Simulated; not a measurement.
# Preparing SiC (P6_3mc) as a host crystal

Before any defect goes in: SiC (P6_3mc) at rest, and how it screens a charge.

Method: plane-wave PAW DFT, LDA; relaxation of the host's cell and atoms, in the first sound run; inputs show where later runs differ.

## (1) The starting structure

The structure is hexagonal, space group P6_3mc (No. 186). Conventional cell: a = 3.078 Å, b = 3.078 Å, c = 10.076 Å, α = 90.00°, β = 90.00°, γ = 120.00°. Nearest to Si lie 4 C at 1.88 to 1.89 Å. Nearest to Si lie 4 C at 1.89 Å. Nearest to C lie 4 Si at 1.89 Å. Nearest to C lie 4 Si at 1.88 to 1.89 Å. Farther neighbours are not listed.

## (2) Host cell relaxation

Lattice and positions are set free, within the symmetry that the program keeps.

File cell/input.yaml:

```yaml
crystal:
  lattice:
    - [3.0780679, 0.0, 0.0]
    - [-1.539034, 2.665685, 0.0]
    - [0.0, 0.0, 10.0759466]
  atoms:
    - { symbol: Si, position: [0.0, 0.0, 0.4998397] }
    - { symbol: Si, position: [0.33333333, 0.66666667, 0.2499116] }
    - { symbol: Si, position: [0.66666667, 0.33333333, 0.7499116] }
    - { symbol: Si, position: [0.0, 0.0, 0.9998397] }
    - { symbol: C, position: [0.0, 0.0, 0.1873034] }
    - { symbol: C, position: [0.0, 0.0, 0.6873034] }
    - { symbol: C, position: [0.33333333, 0.66666667, 0.4379453] }
    - { symbol: C, position: [0.66666667, 0.33333333, 0.9379453] }
basis:
  ecutwfc: 420
  xc_grid: 2
hamiltonian:
  xc: lda
kpoints:
  mp_grid: { grid: [10, 10, 3] }
scf:
  occupations: { method: fixed }
  max_iter: 100
relax:
  f_tol: 0.005
  max_steps: 60
  cell: {}
output:
  forces: true
  stress: true
checkpoint:
  write: "../cell.run"
  compress: false
  write_wavefunctions: false
  write_every: 100000
```

Launch:

```sh
> dft run input.yaml --threads 12 --pin off --max-ram 56524MiB --backend cuda --events-out ev --progress --plain --runs-dir out
```

Numbers of over 12 decimals in the logs are rounded to 6 here.

The program printed:

```text
Engine: dft, aarch64-unknown-linux-gnu
[...]
Pseudopotential: Si, paw, valence charge 4, recommended cutoff 420 eV (normal), Si.paw
Pseudopotential: C, paw, valence charge 4, recommended cutoff 420 eV (normal), C.paw
Functional definition: SPW92
[...]
Crystal: 8 atoms, lattice volume = 82.675 Å³
Basis set: ecut = 420 eV, 1605 PW (Γ), exchange–correlation on 48×48×144 points (8 copies of the dense FFT grid, shifted against one another)
Bands: 24, of which v1, the nominal top of the filled ones, is band 16 counted from 1 (15 counted from 0)
[...]
Space group: P63mc (ITA 186), of the structure as read, at distance tolerance 4.4e-5 Å
k-points: 28 of 300 (time reversal used)
[...]
Functional: x = slater, c = lda
SCF iter   1: F=—  HF=-3408.808437 eV  |F-HF|=—  |Δ(HF+E_count)|=         —  Δρ=7.80e-3  dr2=5.33e-2  ethr=1.77e-3  ⟨swp⟩=4.4  Hψ=3206  notcnv=0  defer=162
[...]
SCF 7 converged in 3 iterations: F = -3408.812940 eV  dr2 = 4.25e-11
relax step   7: F+E_penalty+E_count = -3408.81294015 eV  Δ(F+E_penalty+E_count) = +2.997e-5 eV  max|allowed force component| = 5.552e-4 eV/Å  Δτ_max = 0.0000 Å  P = -0.001 GPa  Ω = 81.106 Å³  stress o [...]
basis re-selected at this cell: Δ(F+E_penalty+E_count) = +2.997e-5 eV, ΔP = -0.000 GPa vs the last step (what re-selecting the basis moved, of the pressure what is left beyond the Pulay correction tha [...]
SCF converged after 3 iterations
Free energy (F): -3408.812940 eV
[...]
Fermi energy:    9.567180 eV
--- Per-component energies (eV) ---
[...]
--- Forces (eV/Å), atoms counted from 1 ---
[...]
--- Stress (GPa, compression-positive) ---
       -0.000160      -0.000000       0.000000
       -0.000000      -0.000160       0.000000
        0.000000       0.000000      -0.003523
  P = ⅓ Tr σ = -0.0013 GPa (-0.013 kbar)
--- Band table (eV; the first three rows and the last of 28) ---
[...]
--- Relaxed structure (5 steps of the walk, 5 accepted, 2 SCFs on fresh bases) ---
[...]
```

The job ended after 3.5 s (1 × NVIDIA GB200 with 12 threads of Arm Neoverse V2, shared host; peak memory 1.1 GiB; 5.2 s of CPU time).

The steps of the relaxation:

| step | energy less that of the first step (eV) | largest force component (eV/Å) | pressure (GPa) | volume (Å³) |
| --- | --- | --- | --- | --- |
| 1 | 0.0000 | 0.0078 | -4.25 | 82.67 |
| 2 | -0.0186 | 0.0041 | -1.97 | 81.83 |
| 3 | -0.0247 | 0.0010 | 0.05 | 81.11 |
| 4 | -0.0246 | 0.0008 | 0.00 | 81.13 |
| 5 | -0.0210 | 0.0008 | -0.07 | 81.13 |
| 6 | -0.0210 | 0.0006 | 0.00 | 81.11 |
| 7* | -0.0210 | 0.0006 | 0.00 | 81.11 |

Relaxation steps marked * repeat the geometry before them on a plane-wave basis chosen anew for their cell, so energy and pressure can jump there. The log counts 2 steps on a newly chosen plane-wave basis, not all of them marked here; energy and pressure can jump at such steps.

| conventional cell, symmetrised | before | after | change |
| --- | --- | --- | --- |
| a (Å) | 3.078 | 3.058 | -0.6 % |
| b (Å) | 3.078 | 3.058 | -0.6 % |
| c (Å) | 10.076 | 10.012 | -0.6 % |
| volume (Å³/atom) | 10.33 | 10.14 | -1.9 % |

This step gave:

- pressure: -0.001281 GPa

The relaxation ends with a largest force component of 5.6e-4 eV/Å and a pressure of 0.00 GPa.

## (3) Dielectric tensors of the host

The response to a uniform electric field gives the electronic dielectric tensor.

This step: plane-wave PAW DFPT, PBEsol; dielectric tensors, Born charges and zone-centre modes of the host.

File eps/input.yaml:

```yaml
crystal:
  lattice:
    - [3.0584283898, 2.87e-08, 0.0]
    - [-1.5292142197, 2.6486766669, 0.0]
    - [0.0, 0.0, 10.0120881687]
  atoms:
    - { symbol: Si, position: [0.0, 0.0, 0.4998474422] }
    - { symbol: Si, position: [0.3333333333, 0.6666666667, 0.2499062242] }
    - { symbol: Si, position: [0.6666666667, 0.3333333333, 0.7499062242] }
    - { symbol: Si, position: [0.0, 0.0, 0.9998474422] }
    - { symbol: C, position: [0.0, 0.0, 0.1873024969] }
    - { symbol: C, position: [0.0, 0.0, 0.6873024969] }
    - { symbol: C, position: [0.3333333333, 0.6666666667, 0.4379438368] }
    - { symbol: C, position: [0.6666666667, 0.3333333333, 0.9379438368] }
basis:
  ecutwfc: 420
hamiltonian:
  xc: pbesol
kpoints:
  mp_grid: { grid: [9, 9, 3] }
scf:
  occupations: { method: fixed }
  max_iter: 100
phonons:
  method: dfpt
  dielectric: true
  rigid_motions: translations
```

The program printed:

```text
[...]
Crystal: 8 atoms, lattice volume = 81.106 Å³
Basis set: ecut = 420 eV, 1569 PW (Γ), exchange–correlation on 48×48×144 points (8 copies of the dense FFT grid, shifted against one another)
Bands: 24, of which v1, the nominal top of the filled ones, is band 16 counted from 1 (15 counted from 0)
[...]
k-points: 70 of 243 (irreducible under 2 space group operations, time reversal used)
[...]
SCF iter   1: F=—  HF=-3474.834676 eV  |F-HF|=—  |Δ(HF+E_count)|=         —  Δρ=8.45e-3  dr2=6.96e-2  ethr=1.77e-3  ⟨swp⟩=4.3  Hψ=7735  notcnv=0  defer=395
[...]
SCF iter   2: F=—  HF=-3474.814790 eV  |F-HF|=—  |Δ(HF+E_count)|=   1.99e-2  Δρ=2.35e-3  dr2=3.45e-3  ethr=2.18e-4  ⟨swp⟩=2.4  Hψ=3273  notcnv=0  defer=418
[...]
SCF iter   9: F=-3474.813866 eV  HF=-3474.813866 eV  |F-HF|=1.36e-12  |Δ(HF+E_count)|=  6.84e-10  Δρ=1.16e-7  dr2=7.12e-12  ethr=1.00e-12  ⟨swp⟩=11.0  Hψ=12007  notcnv=0
SCF 1 converged in 9 iterations: F = -3474.813866 eV  dr2 = 7.12e-12
[...]
SCF 1 converged in 3 iterations: F = -3474.801142 eV  dr2 = 2.66e-8
[...]
SCF converged after 9 iterations
[...]
```

Elapsed: 7.9 s, on 1 × NVIDIA GB200 with 12 threads; peak memory 2.1 GiB; 32 s of CPU time.

In the SCF lines HF is the Harris–Foulkes energy and dr2 the Hartree energy of the density residual, in eV; the loop may stop once dr2 is under the threshold and the program's other checks hold. Hψ counts applications of the Hamiltonian.

Electronic dielectric tensor:

```
7.04 0.00 0.00
0.00 7.04 0.00
0.00 0.00 7.36
```

Static dielectric tensor:

```
10.31  0.00  0.00
 0.00 10.31  0.00
 0.00  0.00 11.01
```

The principal values of the electronic dielectric tensor are 7.04, 7.04 and 7.36. The principal values of the static dielectric tensor are 10.31, 10.31 and 11.01.

## (4) Primitive cell on a dense mesh

A dense mesh gives the host's converged energy, against which the supercell's sampling is tested.

This step: plane-wave PAW DFT, LDA; single point of the host's primitive cell on a dense mesh.

dense/input.yaml, as its differences from eps/input.yaml of step 3:

```diff
@@ -16,12 +16,9 @@
   ecutwfc: 420
+  xc_grid: 2
 hamiltonian:
-  xc: pbesol
+  xc: lda
 kpoints:
-  mp_grid: { grid: [9, 9, 3] }
+  mp_grid: { grid: [10, 10, 3] }
 scf:
-  occupations: { method: fixed }
-  max_iter: 100
-phonons:
-  method: dfpt
-  dielectric: true
-  rigid_motions: translations
+  occupations: { method: fermi_dirac, width: 0.01 }
+  max_iter: 80
```

The program printed:

```text
[...]
Crystal: 8 atoms, lattice volume = 81.106 Å³
Basis set: ecut = 420 eV, 1569 PW (Γ), exchange–correlation on 48×48×144 points (8 copies of the dense FFT grid, shifted against one another)
Bands: 24, of which v1, the nominal top of the filled ones, is band 16 counted from 1 (15 counted from 0)
[...]
k-points: 28 of 300 (time reversal used)
[...]
SCF iter   2: F=—  HF=-3408.813692 eV  |F-HF|=—  |Δ(HF+E_count)|=   1.46e-2  Δρ=2.76e-3  dr2=2.64e-3  ethr=1.59e-4  ⟨swp⟩=2.8  Hψ=1382  notcnv=0  defer=112
[...]
automatic band count: iteration 3 solves 20 bands in place of 24: the levels show a gap, and the empty bands left out lie too high to hold charge; the band table lists the bands solved (type scf.n_ext [...]
[...]
SCF iter   5: F=—  HF=-3408.812940 eV  |F-HF|=—  |Δ(HF+E_count)|=   1.35e-5  Δρ=2.19e-5  dr2=4.60e-7  ethr=2.48e-8  ⟨swp⟩=2.0  Hψ=892  notcnv=0
SCF iter   6: F=-3408.812940 eV  HF=-3408.812940 eV  |F-HF|=6.12e-9  |Δ(HF+E_count)|=   4.47e-8  Δρ=7.08e-6  dr2=2.93e-8  ethr=3.13e-10  ⟨swp⟩=3.0  Hψ=1332  notcnv=0
SCF 1 converged in 6 iterations: F = -3408.812940 eV  dr2 = 2.93e-8
[...]
SCF converged after 6 iterations
Free energy (F): -3408.812940 eV
[...]
Fermi energy:    10.656681 eV
[...]
```

It took 1.9 s on 1 × NVIDIA GB200 with 12 threads; peak memory 1 GiB.

## (5) Self-consistent run

This step: plane-wave PAW DFT, LDA; single point of the defect-free supercell, a test of its k-points.

System of this step: SiC (P6_3mc). The cell holds 256 atoms: 128 Si and 128 C. Cell: a = 12.234 Å, b = 12.234 Å, c = 20.024 Å, α = 90.0°, β = 90.0°, γ = 120.0°.

File pristine.sampling/input.yaml:

```yaml
crystal:
  lattice:
    - [12.2337135593, 1.147e-07, 0.0]
    - [-6.116856879, 10.5947066676, 0.0]
    - [0.0, 0.0, 20.0241763374]
  atoms:
    - { symbol: Si, position: [0.0, 0.0, 0.2499237211] }
    - { symbol: Si, position: [0.0833333333, 0.1666666667, 0.1249531121] }
    - { symbol: Si, position: [0.1666666667, 0.0833333333, 0.3749531121] }
    - { symbol: Si, position: [0.0, 0.0, 0.4999237211] }
    - { symbol: C, position: [0.0, 0.0, 0.0936512484] }
    - { symbol: C, position: [0.0, 0.0, 0.3436512484] }
    - { symbol: C, position: [0.0833333333, 0.1666666667, 0.2189719184] }
    - { symbol: C, position: [0.1666666667, 0.0833333333, 0.4689719184] }
    - { symbol: Si, position: [0.0, 0.0, 0.7499237211] }
    - { symbol: Si, position: [0.0833333333, 0.1666666667, 0.6249531121] }
    - { symbol: Si, position: [0.1666666667, 0.0833333333, 0.8749531121] }
    - { symbol: Si, position: [0.0, 0.0, 0.9999237211] }
    - { symbol: C, position: [0.0, 0.0, 0.5936512485] }
    - { symbol: C, position: [0.0, 0.0, 0.8436512485] }
    - { symbol: C, position: [0.0833333333, 0.1666666667, 0.7189719184] }
    - { symbol: C, position: [0.1666666667, 0.0833333333, 0.9689719184] }
    - { symbol: Si, position: [0.0, 0.25, 0.2499237211] }
    - { symbol: Si, position: [0.0833333333, 0.4166666667, 0.1249531121] }
    - { symbol: Si, position: [0.1666666667, 0.3333333333, 0.3749531121] }
    - { symbol: Si, position: [0.0, 0.25, 0.4999237211] }
    - { symbol: C, position: [0.0, 0.25, 0.0936512484] }
    - { symbol: C, position: [0.0, 0.25, 0.3436512484] }
    - { symbol: C, position: [0.0833333333, 0.4166666667, 0.2189719184] }
    - { symbol: C, position: [0.1666666667, 0.3333333333, 0.4689719184] }
    - { symbol: Si, position: [0.0, 0.25, 0.7499237211] }
    - { symbol: Si, position: [0.0833333333, 0.4166666667, 0.6249531121] }
    - { symbol: Si, position: [0.1666666667, 0.3333333333, 0.8749531121] }
    - { symbol: Si, position: [0.0, 0.25, 0.9999237211] }
    - { symbol: C, position: [0.0, 0.25, 0.5936512485] }
    - { symbol: C, position: [0.0, 0.25, 0.8436512485] }
[... 220 atom lines left out ...]
    - { symbol: Si, position: [0.9166666667, 0.8333333333, 0.8749531121] }
    - { symbol: Si, position: [0.75, 0.75, 0.9999237211] }
    - { symbol: C, position: [0.75, 0.75, 0.5936512485] }
    - { symbol: C, position: [0.75, 0.75, 0.8436512485] }
    - { symbol: C, position: [0.8333333333, 0.9166666667, 0.7189719184] }
    - { symbol: C, position: [0.9166666667, 0.8333333333, 0.9689719184] }
basis:
  ecutwfc: 420
  xc_grid: 2
hamiltonian:
  xc: lda
kpoints:
  mp_grid: { grid: [1, 1, 1] }
scf:
  occupations: { method: fermi_dirac, width: 0.01 }
  max_iter: 80
```

The program printed:

```text
[...]
Crystal: 256 atoms, lattice volume = 2595.386 Å³
Basis set: ecut = 420 eV, 50773 PW (Γ), exchange–correlation on 180×180×270 points (8 copies of the dense FFT grid, shifted against one another)
Bands: 768, of which v1, the nominal top of the filled ones, is band 512 counted from 1 (511 counted from 0)
[...]
k-points: 1
[...]
SCF iter   2: F=—  HF=-109073.635619 eV  |F-HF|=—  |Δ(HF+E_count)|=   2.26e-1  Δρ=3.31e-3  dr2=1.89e-1  ethr=8.64e-5  ⟨swp⟩=3.0  Hψ=1280  notcnv=0  defer=218
[...]
SCF iter   5: F=—  HF=-109073.575661 eV  |F-HF|=—  |Δ(HF+E_count)|=   3.23e-3  Δρ=1.50e-5  dr2=1.08e-5  ethr=6.78e-9  ⟨swp⟩=2.0  Hψ=1030  notcnv=0  defer=75
SCF iter   6: F=-109073.575658 eV  HF=-109073.575659 eV  |F-HF|=2.75e-7  |Δ(HF+E_count)|=   2.45e-6  Δρ=3.22e-6  dr2=4.39e-7  ethr=9.77e-11  ⟨swp⟩=2.0  Hψ=1604  notcnv=0
SCF 1 converged in 6 iterations: F = -109073.575658 eV  dr2 = 4.39e-7
[...]
SCF converged after 6 iterations
Free energy (F): -109073.575658 eV
[...]
Fermi energy:    10.675223 eV
[...]
```

Run time: 2.2 s. Hardware: 1 × NVIDIA GB200 with 12 threads; peak memory 1.4 GiB.

This step gave:

```
energy over dense mesh : 0.03296 eV/atom
```

## (6) Defect free supercell relaxed from its symmetric sites

This cell, the one that will hold the defects, is built from the relaxed host. Its coarser k-points can move the atoms a little, so it is relaxed from the symmetric sites, as the reference for the test of stability.

This step: plane-wave PAW DFT, LDA; relaxation of the defect-free supercell from its symmetric sites.

pristine.symmetric/input.yaml, as its differences from pristine.sampling/input.yaml of step 5:

```diff
@@ -53 +53,12 @@
   max_iter: 80
+output:
+  forces: true
+relax:
+  f_tol: 0.01
+  max_steps: 60
+  escape_saddle: false
+checkpoint:
+  write: "../pristine.symmetric.run"
+  compress: false
+  write_wavefunctions: false
+  write_every: 100000
```

The program printed:

```text
[...]
Crystal: 256 atoms, lattice volume = 2595.386 Å³
Basis set: ecut = 420 eV, 50773 PW (Γ), exchange–correlation on 180×180×270 points (8 copies of the dense FFT grid, shifted against one another)
Bands: 768, of which v1, the nominal top of the filled ones, is band 512 counted from 1 (511 counted from 0)
[...]
k-points: 1
[...]
SCF 1 converged in 6 iterations: F = -109073.575658 eV  dr2 = 4.36e-7
[...]
relax step   1: F+E_penalty+E_count = -109073.57565849 eV  Δ(F+E_penalty+E_count) = +0.000e0 eV  max|allowed force component| = 4.411e-2 eV/Å  Δτ_max = 0.0000 Å  (6 SCF iters, dr2 threshold 2.50e-6 eV [...]
[...]
SCF iter   2: F=—  HF=-109073.578822 eV  |F-HF|=—  |Δ(HF+E_count)|=   1.47e-5  Δρ=4.74e-5  dr2=5.27e-5  ethr=2.20e-8  ⟨swp⟩=2.0  Hψ=743  notcnv=0  defer=250
[...]
SCF iter   6: F=-109073.578670 eV  HF=-109073.578670 eV  |F-HF|=1.46e-11  |Δ(HF+E_count)|=  1.31e-10  Δρ=3.26e-8  dr2=3.36e-11  ethr=1.00e-12  ⟨swp⟩=1.0  Hψ=1290  notcnv=0
[...]
SCF 3 converged in 6 iterations: F = -109073.580826 eV  dr2 = 2.67e-11
relax step   3: F+E_penalty+E_count = -109073.58082614 eV  Δ(F+E_penalty+E_count) = -2.157e-3 eV  max|allowed force component| = 1.978e-3 eV/Å  Δτ_max = 0.0007 Å  (6 SCF iters, accepted)
SCF converged after 6 iterations
[...]
```

The job ended after 5 s (1 × NVIDIA GB200 with 12 threads; peak memory 1.5 GiB).

No atom moved by 0.005 Å in the relaxation.

## (7) Defect free supercell relaxed from displaced atoms

This step: plane-wave PAW DFT, LDA; relaxation of the defect-free supercell from random displacements, a test of the host's stability.

pristine.rattled/input.yaml, as its differences from pristine.symmetric/input.yaml of step 6:

```diff
@@ -57,6 +57,6 @@
   f_tol: 0.01
-  max_steps: 60
-  escape_saddle: false
+  max_steps: 120
+  random_displacement: { amplitude: 0.08, seed: 2751 }
 checkpoint:
-  write: "../pristine.symmetric.run"
+  write: "../pristine.rattled.run"
   compress: false
```

The program printed:

```text
[...]
Crystal: 256 atoms, lattice volume = 2595.386 Å³
Basis set: ecut = 420 eV, 50773 PW (Γ), exchange–correlation on 180×180×270 points (8 copies of the dense FFT grid, shifted against one another)
Bands: 768, of which v1, the nominal top of the filled ones, is band 512 counted from 1 (511 counted from 0)
[...]
k-points: 1
[...]
SCF 1 converged in 6 iterations: F = -109053.178364 eV  dr2 = 1.30e-6
[...]
relax step   1: F+E_penalty+E_count = -109053.17836354 eV  Δ(F+E_penalty+E_count) = +0.000e0 eV  max|allowed force component| = 4.115e0 eV/Å  Δτ_max = 0.0000 Å  (6 SCF iters, dr2 threshold 2.50e-6 eV, [...]
[...]
SCF iter   2: F=—  HF=-109068.624785 eV  |F-HF|=—  |Δ(HF+E_count)|=    1.41e0  Δρ=6.23e-3  dr2=1.12e0  ethr=4.97e-4  ⟨swp⟩=3.0  Hψ=931  notcnv=0  defer=250
[...]
SCF iter   6: F=-109068.249830 eV  HF=-109068.249831 eV  |F-HF|=6.14e-7  |Δ(HF+E_count)|=   8.73e-6  Δρ=5.04e-6  dr2=9.68e-7  ethr=3.47e-9  ⟨swp⟩=3.0  Hψ=1793  notcnv=0
[...]
SCF 5 converged in 6 iterations: F = -109073.580831 eV  dr2 = 1.50e-9
relax step   5: F+E_penalty+E_count = -109073.58083122 eV  Δ(F+E_penalty+E_count) = -1.353e-3 eV  max|allowed force component| = 1.530e-3 eV/Å  Δτ_max = 0.0023 Å  (6 SCF iters, accepted)
SCF converged after 6 iterations
[...]
```

It took 6.4 s on 1 × NVIDIA GB200 with 12 threads; peak memory 1.4 GiB; 18 s of CPU time.

The steps of the relaxation:

| step | energy less that of the first step (eV) | largest force component (eV/Å) |
| --- | --- | --- |
| 1 | 0.0000 | 4.1150 |
| 2 | -15.0715 | 2.5690 |
| 3 | -20.4011 | 0.0354 |
| 4 | -20.4011 | 0.0354 |
| 5 | -20.4025 | 0.0015 |

The relaxation ends 80 meV an atom lower than the displaced start, with a largest force component of 0.0015 eV/Å.

## (8) Summary of results

| Quantity | Value |
| --- | --- |
| primitive cell vectors, lengths | 3.058, 3.058, 10.012 Å |
| electronic dielectric constant | (7.04, 7.04, 7.36) along x, y and z |
| static dielectric constant | (10.31, 10.31, 11.01) along x, y and z |
| gap on the k-mesh of the response run (PBEsol) | 2.24 eV |
| supercell relaxed in its symmetry less the displaced and relaxed one | 0.000 eV |
| energy an atom at the zone centre alone less that on the dense mesh | 0.033 eV |

In words: Step 7: The energy fell by 20.402 eV from the randomly displaced start; the atoms end within 0.005 Å of the sites as typed, once the mean shift is taken out. The displaced cell ends within 0.01 eV of the symmetric one relaxed in its symmetry, so no lower structure shows in this supercell. The k-mesh can miss the band edges, so this gap is an upper bound at this level. All at zero temperature.

[Logs are printed without paths, hosts, clocks, repeated set-up lines and the standing remarks that a program may print on its own settings, such as how far it seeks lower states.]

[Hosts, paths, dates, database ids (printed as entryN), source tags and the programs' standing remarks are cut or masked in the printed files.]

[Runs of the host that timed out are not shown.]

[For some hosts the program warned that the k-mesh of the response run may be too coarse for force constants and the static dielectric constant; such warnings are not always shown.]
